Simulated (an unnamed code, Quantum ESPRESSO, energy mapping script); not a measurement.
**CrB2: exchange couplings from total energies**

Wanted: the magnetic order of CrB2, its couplings and an estimate of its ordering temperature, by PBE+U (-1.75 eV), QE, GBRV.

Method: PBE with U = -1.75 eV on Cr d; plane waves, collinear spin, no spin–orbit coupling, in Quantum ESPRESSO 7.5.

Report form: the programs' logs are mostly left out.

## Step 1: The starting structure

It takes space group P6/mmm (No. 191, hexagonal). The conventional cell has a = 2.970 Å, b = 2.970 Å, c = 3.070 Å, α = 90.00°, β = 90.00°, γ = 120.00°. Nearest to Cr lie 12 B at 2.30 Å. Nearest to B lie 3 B at 1.71 Å and 6 Cr at 2.30 Å. Farther neighbours are not listed.

As a file:

```cif
data_structure
_symmetry_space_group_name_H-M 'P6/mmm'
_symmetry_Int_Tables_number 191
_cell_length_a 2.9700
_cell_length_b 2.9700
_cell_length_c 3.0700
_cell_angle_alpha 90.000
_cell_angle_beta 90.000
_cell_angle_gamma 120.000
_cell_volume 23.45
loop_
_atom_site_label
_atom_site_type_symbol
_atom_site_symmetry_multiplicity
_atom_site_Wyckoff_symbol
_atom_site_fract_x
_atom_site_fract_y
_atom_site_fract_z
_atom_site_occupancy
Cr1 Cr 1 a 0.00000 0.00000 0.00000 1
B1 B 2 d 0.33333 0.66667 0.50000 1
```

A negative U is typed here on purpose; it favours fractional filling, the reverse of what U is for. These runs use Quantum ESPRESSO.

## Step 2: Run 1 (parallel; cell A, 6 atoms)

Each cell gets its own parallel run on the same mesh, so that most of the mesh error cancels in the differences.

The potential files are GBRV's for PBE; pw.x takes the functional from them.

pw.in

```
&control
  calculation = 'scf'
  prefix = 'pw'
  outdir = './tmp/'
  pseudo_dir = './pseudo/'
  verbosity = 'low'
/
&system
  ibrav = 0
  nat = 6
  ntyp = 2
  ecutwfc = 45
  ecutrho = 360
  nbnd = 34
  occupations = 'smearing'
  smearing = 'fd'
  degauss = 0.00734986
  nspin = 2
  starting_magnetization(1) = 0.1786
/
&electrons
  conv_thr = 1.5e-08
  electron_maxstep = 60
  mixing_beta = 0.3
  mixing_mode = 'plain'
/
ATOMIC_SPECIES
  Cr 51.9961 Cr.upf
  B 10.8100 B.upf
CELL_PARAMETERS angstrom
  2.97000000 0.00000000 0.00000000
  1.48500000 -2.57209545 -3.07000000
  1.48500000 2.57209545 -3.07000000
ATOMIC_POSITIONS crystal
  Cr 0.00000000 0.00000000 0.00000000
  Cr 0.50000000 0.50000000 0.50000000
  B 0.25000000 0.41666667 0.08333333
  B 0.75000000 0.91666667 0.58333333
  B 0.75000000 0.58333333 0.91666667
  B 0.25000000 0.08333333 0.41666667
K_POINTS automatic
  14 14 14 0 0 0
HUBBARD {ortho-atomic}
U Cr-3d -1.75
```

Command:

```sh
> OMP_NUM_THREADS=1 mpirun -n 4 pw.x -nk 4 -in pw.in > pw.out
```

It took 0.5 s on 4 MPI ranks of Arm Neoverse V2, shared host; peak memory 0.22 GiB.

The input was rejected at the start.

The program's message: “Error in routine card_hubbard (2): Unknown case for lda_plus_u_kind...”

The fault put into the input: a negative U.

## Step 3: Order 2: parallel, cell B of 6 atoms

The parallel order again, as the reference for this cell.

Changes to pw.in since step 2:

```diff
@@ -31,13 +31,13 @@
   2.97000000 0.00000000 0.00000000
-  1.48500000 -2.57209545 -3.07000000
-  1.48500000 2.57209545 -3.07000000
+  -1.48500000 2.57209545 0.00000000
+  0.00000000 0.00000000 6.14000000
 ATOMIC_POSITIONS crystal
   Cr 0.00000000 0.00000000 0.00000000
-  Cr 0.50000000 0.50000000 0.50000000
-  B 0.25000000 0.41666667 0.08333333
-  B 0.75000000 0.91666667 0.58333333
-  B 0.75000000 0.58333333 0.91666667
-  B 0.25000000 0.08333333 0.41666667
+  Cr 0.00000000 0.00000000 0.50000000
+  B 0.33333333 0.66666667 0.25000000
+  B 0.33333333 0.66666667 0.75000000
+  B 0.66666667 0.33333333 0.25000000
+  B 0.66666667 0.33333333 0.75000000
 K_POINTS automatic
-  14 14 14 0 0 0
+  14 14 6 0 0 0
 HUBBARD {ortho-atomic}
```

Wall time 0.5 s (4 MPI ranks); peak memory 0.22 GiB.

The program refused the input before any cycle.

The program's message: “Error in routine card_hubbard (2): Unknown case for lda_plus_u_kind...”

The fault put into the input: a negative U.

## Step 4: Parallel start in cell C (6 atoms)

A new cell needs its own zero of energy.

pw.in

```
&control
  calculation = 'scf'
  prefix = 'pw'
  outdir = './tmp/'
  pseudo_dir = './pseudo/'
  verbosity = 'low'
/
&system
  ibrav = 0
  nat = 6
  ntyp = 2
  ecutwfc = 45
  ecutrho = 360
  nbnd = 34
  occupations = 'smearing'
  smearing = 'fd'
  degauss = 0.00734986
  nspin = 2
  starting_magnetization(1) = 0.1786
/
&electrons
  conv_thr = 1.5e-08
  electron_maxstep = 60
  mixing_beta = 0.3
  mixing_mode = 'plain'
/
ATOMIC_SPECIES
  Cr 51.9961 Cr.upf
  B 10.8100 B.upf
CELL_PARAMETERS angstrom
  -2.97000000 0.00000000 0.00000000
  0.00000000 0.00000000 -3.07000000
  0.00000000 -5.14419090 0.00000000
ATOMIC_POSITIONS crystal
  Cr 0.50000000 0.00000000 0.50000000
  Cr 0.00000000 0.00000000 0.00000000
  B 0.50000000 0.50000000 0.16666667
  B 0.00000000 0.50000000 0.66666667
  B 0.00000000 0.50000000 0.33333333
  B 0.50000000 0.50000000 0.83333333
K_POINTS automatic
  12 12 7 0 0 0
HUBBARD {ortho-atomic}
U Cr-3d -1.75
```

Elapsed: 0.5 s, on 4 MPI ranks; peak memory 0.22 GiB.

The program refused the input before any cycle.

The program's message: “Error in routine card_hubbard (2): Unknown case for lda_plus_u_kind...”

The fault put into the input: a negative U.

## Step 5: From energies to couplings

Each energy difference is a sum of couplings weighted by the pairs that the order reverses. A few near shells are fitted to the differences by least squares. Energies are those extrapolated to zero occupation width, not the free energies F.

No pair of orders in one cell converged with its signs kept, so no coupling can be fitted.

## Step 6: Summary of results

* couplings: not obtained

The program refused these inputs, so nothing was computed. The fault in the inputs: a negative U.

[Logs and program files are shortened in this print: banners, set-up blocks, solver, clock and traceback lines can be left out without a mark of their own.]

[Logs are printed without paths, hosts, clocks, repeated set-up lines and the standing remarks that a program may print on its own settings, such as how far it seeks lower states.]

[Hosts, paths, dates, database ids (printed as entryN), source tags and the programs' standing remarks are cut or masked in the printed files.]

[Where a cell is said to come from a database of computed structures, the database is the Materials Project.]
